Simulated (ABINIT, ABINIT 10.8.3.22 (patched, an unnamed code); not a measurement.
# Converging GW for RbCaH3 (Pm-3m) in ABINIT

What does each rung of G0W0 on RbCaH3 (Pm-3m) cost, and what does it buy?

Method: LDA and many-body steps on it, plane waves, in ABINIT 10.8.3.22 (patched build).

**1. Set-up**

It takes space group Pm-3m (No. 221, cubic). The conventional cell has a = 4.547 Å, b = 4.547 Å, c = 4.547 Å, α = 90.00°, β = 90.00°, γ = 90.00°. Nearest to Rb lie 12 H at 3.22 Å. Nearest to Ca lie 6 H at 2.27 Å. Nearest to H lie 2 Ca at 2.27 Å and 8 H at 3.22 Å and 4 Rb at 3.22 Å. Farther neighbours are not listed.

The cell and positions come from the Crystallography Open Database and are kept as given unless a step says otherwise.

**2. Empty states on the mesh, 2×2×2 mesh, 179 bands**

This step: ABINIT 10.8.3.22 (patched build); DFT, LDA, plane waves, norm-conserving pseudopotentials.

The sums over transitions need many empty states on a uniform mesh; this step solves for them.

Input file run.abi:

```
acell 3*1.0 Angstrom
rprim 
  4.547000000000 0.000000000000 0.000000000000
  0.000000000000 4.547000000000 0.000000000000
  0.000000000000 0.000000000000 4.547000000000
ntypat 3
znucl 37 20 1
natom 5
typat 1 2 3 3 3
xred 
  0.000000000000 0.000000000000 0.000000000000
  0.500000000000 0.500000000000 0.500000000000
  0.000000000000 0.500000000000 0.500000000000
  0.500000000000 0.000000000000 0.500000000000
  0.500000000000 0.500000000000 0.000000000000
pp_dirpath "pseudos"
pseudos "Rb.upf, Ca.upf, H.upf"
ecut 31
ngkpt 2 2 2
nshiftk 1
shiftk 0 0 0
kptopt 1
chksymbreak 0
iscf -2
irdden 1
istwfk *1
nband 179
nbdbuf 16
tolwfr 1e-09
nstep 60
prtvol 0
indata_prefix "in"
outdata_prefix "out"
tmpdata_prefix "tmp"
```

Command:

```sh
> abinit run.abi > log
```

Numbers of over 12 decimals in the logs are rounded to 6 here.

Output:

```text
.Version 10.8.3.22 of ABINIT. v10.8.2 released Aug 2026.

 Symmetries : space group Pm -3 m (#221); Bravais cP (primitive cubic)
[... echo of the input left out ...]
== DATASET  1 ==================================================================
-   mpi_nproc: 1, omp_nthreads: -1 (-1 if OMP is not activated)

--- !DatasetInfo
iteration_state: {dtset: 1, }
dimensions: {natom: 5, nkpt: 4, mband: 179, nsppol: 1, nspinor: 1, nspden: 1, mpw: 5248, }
cutoff_energies: {ecut:  31.0, pawecutdg:  -1.0, }
[...]
2.65098    2.65098    2.65129    2.65129    2.65129    2.67827    2.67827    2.67827
   2.73937    2.75375    2.75375    2.75376    2.77345    2.78338    2.78338    2.78351
   2.79191    2.79195    2.83092
 prteigrs : prtvol=0 or 1, do not print more k-points.

== END DATASET(S) ==============================================================
================================================================================

 -outvars: echo values of variables after computation  --------
            nband         179
             nkpt           4
          spgroup         221
 [... the other variables as echoed above ...]

 Calculation completed.
```

Run time: 1.9 min. Hardware: 1 MPI rank of Arm Neoverse V2, shared host; peak memory 0.14 GiB.

Numbers from this step:

| Quantity | Value |
| --- | --- |
| gap | 2.932 eV |
| k of the valence top | 0.5, 0.5, 0 |
| k of the conduction bottom | 0.5, 0.5, 0 |
| least direct gap | 2.932 eV |
| k points computed | 4 |
| lowest point of the top converged band, above the valence top | 72.3230 eV |

On this mesh the gap is 2.932 eV.

The density comes from a self-consistent run that is not shown.

**3. Screening, 2×2×2 mesh, 30 bands, screening to 62.6 eV**

The RPA dielectric matrix is built and inverted for each q.

This step: RPA screening on LDA, plane waves, norm-conserving pseudopotentials.

run.abi: that of step 2 with these lines changed.

```diff
@@ -23,10 +23,11 @@
 chksymbreak 0
-iscf -2
-irdden 1
 istwfk *1
-nband 179
-nbdbuf 16
-tolwfr 1e-09
-nstep 60
-prtvol 0
+occopt 1
+irdwfk 1
+optdriver 3
+nband 30
+ecuteps 2.3
+inclvkb 2
+awtr 1
+symchi 1
 indata_prefix "in"
```

Command:

```sh
> abinit run.abi > log
```

Output:

```text
.Version 10.8.3.22 of ABINIT. v10.8.2 released Aug 2026.

 Symmetries : space group Pm -3 m (#221); Bravais cP (primitive cubic)
[... echo of the input left out ...]
== DATASET  1 ==================================================================
-   mpi_nproc: 1, omp_nthreads: -1 (-1 if OMP is not activated)

--- !DatasetInfo
iteration_state: {dtset: 1, }
dimensions: {natom: 5, nkpt: 4, mband: 30, nsppol: 1, nspinor: 1, nspden: 1, mpw: 5248, }
cutoff_energies: {ecut:  31.0, pawecutdg:  -1.0, }
electrons: {nelect:   2.20000000E+01, charge:   0.00000000E+00, occopt:   1.00000000E+00, tsmear:   1.00000000E-02, }

 SCREENING: Calculation of the susceptibility and dielectric matrices

 Based on a program developped by R.W. Godby, V. Olevano, G. Onida, and L. Reining.
 Incorporated in ABINIT by V. Olevano, G.-M. Rignanese, and M. Torrent.
.Using double precision arithmetic ; gwpc =  8

[... cell and pseudopotentials left out ...]
--------------------------------------------------------------------------------

 ==== K-mesh for the wavefunctions ====
 Number of points in the irreducible wedge :     4
[... list of points left out ...]
 Together with 48 symmetry operations and time-reversal symmetry
 yields     8 points in the full Brillouin Zone.

 ==== Q-mesh for the screening function ====
 Number of points in the irreducible wedge :     4
[... list of points left out ...]
 Together with 48 symmetry operations and time-reversal symmetry
 yields     8 points in the full Brillouin Zone.

 setmesh: FFT mesh size selected  =    27x   27x   27
          total number of points  =        19683

 vcoul_init : cutoff-mode = AUXILIARY_FUNCTION
 q-points for optical limit:   1
     1)      0.000010    0.000020    0.000030

- screening: taking advantage of time-reversal symmetry
- Maximum band index for partially occupied states nbvw = 11
- Remaining bands to be divided among processors   nbcw = 19
- Number of bands treated by each node ~19

 Number of electrons calculated from density =   22.0000; Expected =   22.0000
 average of density, n =  0.034678
 r_s =    1.9023
 omega_plasma =   17.9631 [eV]

 calculating chi0 at frequencies [eV] :
  1    0.000000E+00    0.000000E+00
  2    0.000000E+00    1.796310E+01

--------------------------------------------------------------------------------
  q-point number  1        q = ( 0.000000, 0.000000, 0.000000) [r.l.u.]
--------------------------------------------------------------------------------
[... chi0 elements left out ...]
 For q-point:  0.000010 0.000020 0.000030
  dielectric constant =   3.7865
  dielectric constant without local fields =   4.2493

  Average fulfillment of the sum rule on Im[epsilon] for q-point    1 :     37.16  [%]
[... wings left out ...]
  q-point number  2        q = ( 0.500000, 0.000000, 0.000000) [r.l.u.]
--------------------------------------------------------------------------------
[... chi0 elements left out ...]
  Average fulfillment of the sum rule on Im[epsilon] for q-point    2 :     52.94  [%]

 [... 2 further q-points ...]
```

It took 4.4 s on 1 MPI rank; peak memory 0.16 GiB.

This step gave:

* ε∞ with local fields, on this mesh, along the program's q direction: 3.787
* the same without local fields: 4.249
* plasma frequency: 17.96 eV
* plane waves in the screening matrix: 93

Local fields lower ε∞ by 11 %. On a Γ-centred mesh this coarse the value itself is usually too large, while a short band sum pulls it down.

**4. 30 bands, 62.6 eV**

The self-energy is evaluated for the states that the input lists, and the levels follow from it, in one-shot runs by the linearised quasiparticle equation.

This step: G0W0 on LDA, plane waves, norm-conserving pseudopotentials.

run.abi: that of step 3 with these lines changed.

```diff
@@ -26,8 +26,17 @@
 irdwfk 1
-optdriver 3
+optdriver 4
 nband 30
+gwcalctyp 0
+ecutsigx 31
+symsigma 1
+nkptgw 2
+kptgw 
+  0.5000000000 0.5000000000 0.0000000000
+  0.0000000000 0.0000000000 0.0000000000
+bdgw 
+  10 14
+  10 14
 ecuteps 2.3
-inclvkb 2
-awtr 1
-symchi 1
+irdscr 1
+ppmodel 1
 indata_prefix "in"
```

Command:

```sh
> abinit run.abi > log
```

Output:

```text
.Version 10.8.3.22 of ABINIT. v10.8.2 released Aug 2026.

 Symmetries : space group Pm -3 m (#221); Bravais cP (primitive cubic)
[... echo of the input left out ...]
== DATASET  1 ==================================================================
-   mpi_nproc: 1, omp_nthreads: -1 (-1 if OMP is not activated)

--- !DatasetInfo
iteration_state: {dtset: 1, }
dimensions: {natom: 5, nkpt: 4, mband: 30, nsppol: 1, nspinor: 1, nspden: 1, mpw: 5248, }
cutoff_energies: {ecut:  31.0, pawecutdg:  -1.0, }
electrons: {nelect:   2.20000000E+01, charge:   0.00000000E+00, occopt:   1.00000000E+00, tsmear:   1.00000000E-02, }

 SIGMA: Calculation of the GW corrections

 Based on a program developped by R.W. Godby, V. Olevano, G. Onida, and L. Reining.
 Incorporated in ABINIT by V. Olevano, G.-M. Rignanese, and M. Torrent.
.Using double precision arithmetic ; gwpc =  8

[... cell and pseudopotentials left out ...]
--------------------------------------------------------------------------------

 ==== K-mesh for the wavefunctions ====
 Number of points in the irreducible wedge :     4
[... list of points left out ...]
 Together with 48 symmetry operations and time-reversal symmetry
 yields     8 points in the full Brillouin Zone.

 ==== Q-mesh for screening function ====
 Number of points in the irreducible wedge :     4
[... list of points left out ...]
 Together with 48 symmetry operations and time-reversal symmetry
 yields     8 points in the full Brillouin Zone.

 vcoul_init : cutoff-mode = AUXILIARY_FUNCTION
 q-points for optical limit:   1
     1)      0.000010    0.000020    0.000030
 setmesh: FFT mesh size selected  =    45x   45x   45
          total number of points  =        91125

 Number of electrons calculated from density =   22.0000; Expected =   22.0000
 average of density, n =  0.034678
 r_s =    1.9023
 omega_plasma =   17.9631 [eV]

 === KS Band Gaps ===
  >>>> For spin  1
   Minimum direct gap =   2.9320 [eV], located at k-point      :   0.5000  0.5000  0.0000
   Fundamental gap    =   2.9320 [eV], Top of valence bands at :   0.5000  0.5000  0.0000
                                       Bottom of conduction at :   0.5000  0.5000  0.0000
 SIGMA fundamental parameters:
 PLASMON POLE MODEL  1
 number of plane-waves for SigmaX                 5185
 number of plane-waves for SigmaC and W             93
 number of plane-waves for wavefunctions          5185
 number of bands                                    30
 number of independent spin polarizations            1
 number of spinorial components                      1
 number of k-points in IBZ                           4
 number of q-points in IBZ                           4
 number of symmetry operations                      48
 number of k-points in BZ                            8
 number of q-points in BZ                            8
 number of frequencies for dSigma/dE                 9
 frequency step for dSigma/dE [eV]                0.25
 number of omega for Sigma on real axis              0
 max omega for Sigma on real axis  [eV]           0.00
 zcut for avoiding poles [eV]                     0.10

 EPSILON^-1 parameters (SCR file):
 dimension of the eps^-1 matrix on file             93
 dimension of the eps^-1 matrix used                93
 number of plane-waves for wavefunctions          5185
 number of bands                                    30
 number of q-points in IBZ                           4
 number of frequencies                               2
 number of real frequencies                          1
 number of imag frequencies                          1

 matrix elements of self-energy operator (all in [eV])

 Perturbative Calculation

--- !SelfEnergy_ee
iteration_state: {dtset: 1, }
kpoint     : [   0.500,    0.500,    0.000, ]
spin       : 1
KS_gap     :    2.932
QP_gap     :    5.356
Delta_QP_KS:    2.424
data: !SigmaeeData |
     Band     E0 <VxcDFT>   SigX SigC(E0)      Z dSigC/dE  Sig(E)    E-E0       E
       10  -0.178 -10.559 -14.030   2.701   0.784  -0.275 -11.163  -0.604  -0.781
       11  -0.178 -10.559 -14.030   2.701   0.784  -0.275 -11.163  -0.604  -0.781
       12   2.754  -8.603  -3.729  -2.681   0.830  -0.205  -6.783   1.820   4.574
       13   4.654 -11.039  -4.859  -3.062   0.813  -0.231  -8.506   2.533   7.187
       14   4.654 -11.039  -4.859  -3.062   0.813  -0.231  -8.506   2.533   7.187

--- !SelfEnergy_ee
iteration_state: {dtset: 1, }
kpoint     : [   0.000,    0.000,    0.000, ]
spin       : 1
KS_gap     :    6.262
QP_gap     :    9.596
Delta_QP_KS:    3.335
data: !SigmaeeData |
     Band     E0 <VxcDFT>   SigX SigC(E0)      Z dSigC/dE  Sig(E)    E-E0       E
       10  -0.543 -10.628 -13.684   2.591   0.779  -0.283 -10.990  -0.363  -0.906
       11  -0.543 -10.628 -13.684   2.591   0.779  -0.283 -10.990  -0.363  -0.906
       12   5.719 -13.158  -5.920  -3.482   0.791  -0.264 -10.186   2.972   8.691
       13   5.719 -13.158  -5.920  -3.482   0.791  -0.264 -10.186   2.972   8.691
       14   5.719 -13.158  -5.920  -3.482   0.791  -0.264 -10.186   2.972   8.691

== END DATASET(S) ==============================================================
================================================================================

 -outvars: echo values of variables after computation  --------
           etotal      0.0000000000E+00
            nband          30
             nkpt           4
          spgroup         221
 [... the other variables as echoed above ...]

 Calculation completed.
```

Elapsed: 3.5 s, on 1 MPI rank; peak memory 0.19 GiB.

This step gave:

```
G0W0 gap on the points computed              : 5.355 eV
starting gap on the mesh                     : 2.932 eV
k of the valence top                         : 0.5, 0.5, 0
k of the conduction bottom                   : 0.5, 0.5, 0
Z at the valence top                         : 0.784
Z at the conduction bottom                   : 0.83
least direct G0W0 gap on the computed points : 5.355 eV
```

The gap on the mesh goes from 2.93 eV to 5.35 eV, a correction of +2.42 eV.

**5. Screening, 2×2×2 mesh, 73 bands, screening to 114.3 eV**

This step: RPA screening on LDA, plane waves, norm-conserving pseudopotentials.

run.abi: that of step 4 with these lines changed.

```diff
@@ -26,17 +26,8 @@
 irdwfk 1
-optdriver 4
-nband 30
-gwcalctyp 0
-ecutsigx 31
-symsigma 1
-nkptgw 2
-kptgw 
-  0.5000000000 0.5000000000 0.0000000000
-  0.0000000000 0.0000000000 0.0000000000
-bdgw 
-  10 14
-  10 14
-ecuteps 2.3
-irdscr 1
-ppmodel 1
+optdriver 3
+nband 73
+ecuteps 4.2
+inclvkb 2
+awtr 1
+symchi 1
 indata_prefix "in"
```

Command:

```sh
> abinit run.abi > log
```

Output:

```text
.Version 10.8.3.22 of ABINIT. v10.8.2 released Aug 2026.

 Symmetries : space group Pm -3 m (#221); Bravais cP (primitive cubic)
[... echo of the input left out ...]
== DATASET  1 ==================================================================
-   mpi_nproc: 1, omp_nthreads: -1 (-1 if OMP is not activated)

--- !DatasetInfo
iteration_state: {dtset: 1, }
dimensions: {natom: 5, nkpt: 4, mband: 73, nsppol: 1, nspinor: 1, nspden: 1, mpw: 5248, }
cutoff_energies: {ecut:  31.0, pawecutdg:  -1.0, }
electrons: {nelect:   2.20000000E+01, charge:   0.00000000E+00, occopt:   1.00000000E+00, tsmear:   1.00000000E-02, }

 SCREENING: Calculation of the susceptibility and dielectric matrices

 Based on a program developped by R.W. Godby, V. Olevano, G. Onida, and L. Reining.
 Incorporated in ABINIT by V. Olevano, G.-M. Rignanese, and M. Torrent.
.Using double precision arithmetic ; gwpc =  8

[... cell and pseudopotentials left out ...]
--------------------------------------------------------------------------------

 ==== K-mesh for the wavefunctions ====
 Number of points in the irreducible wedge :     4
[... list of points left out ...]
 Together with 48 symmetry operations and time-reversal symmetry
 yields     8 points in the full Brillouin Zone.

 ==== Q-mesh for the screening function ====
 Number of points in the irreducible wedge :     4
[... list of points left out ...]
 Together with 48 symmetry operations and time-reversal symmetry
 yields     8 points in the full Brillouin Zone.

 setmesh: FFT mesh size selected  =    30x   30x   30
          total number of points  =        27000

 vcoul_init : cutoff-mode = AUXILIARY_FUNCTION
 q-points for optical limit:   1
     1)      0.000010    0.000020    0.000030

- screening: taking advantage of time-reversal symmetry
- Maximum band index for partially occupied states nbvw = 11
- Remaining bands to be divided among processors   nbcw = 62
- Number of bands treated by each node ~62

 Number of electrons calculated from density =   22.0000; Expected =   22.0000
 average of density, n =  0.034678
 r_s =    1.9023
 omega_plasma =   17.9631 [eV]

 calculating chi0 at frequencies [eV] :
  1    0.000000E+00    0.000000E+00
  2    0.000000E+00    1.796310E+01

--------------------------------------------------------------------------------
  q-point number  1        q = ( 0.000000, 0.000000, 0.000000) [r.l.u.]
--------------------------------------------------------------------------------
[... chi0 elements left out ...]
 For q-point:  0.000010 0.000020 0.000030
  dielectric constant =   3.8036
  dielectric constant without local fields =   4.2891

  Average fulfillment of the sum rule on Im[epsilon] for q-point    1 :     64.83  [%]
[... wings left out ...]
  q-point number  2        q = ( 0.500000, 0.000000, 0.000000) [r.l.u.]
--------------------------------------------------------------------------------
[... chi0 elements left out ...]
  Average fulfillment of the sum rule on Im[epsilon] for q-point    2 :     72.84  [%]

 [... 2 further q-points ...]
```

The job ended after 11 s (1 MPI rank; peak memory 0.24 GiB).

This step gave:

```yaml
eps_infinity_with_local_fields_on_this_mesh_along_the_program_s_q_direction: 3.804
the_same_without_local_fields: 4.289
plasma_frequency: 17.96 eV
plane_waves_in_the_screening_matrix: 251
```

[end of part 1 of 2]

[Paths, hosts, dates, memory and timing lines, banners, echoed tables and standing remarks are left out of the program output.]

[Logs are printed without paths, hosts, clocks, repeated set-up lines and the standing remarks that a program may print on its own settings, such as how far it seeks lower states.]

[Runs of the session that timed out or met a known fault of the program may be left out.]

[Hosts, paths, dates, database ids (printed as entryN), source tags and the programs' standing remarks are cut or masked in the printed files.]

[G0W0 gaps are taken among the corrected bands and points alone; a level outside them can change the order at an edge.]

[Where the unnamed code stands beside ABINIT at settings called matched, ABINIT's density can come from a denser mesh and the files from another edition; pairs whose starting gaps differed by over 0.03 eV were left out, so agreement reads better than it is.]
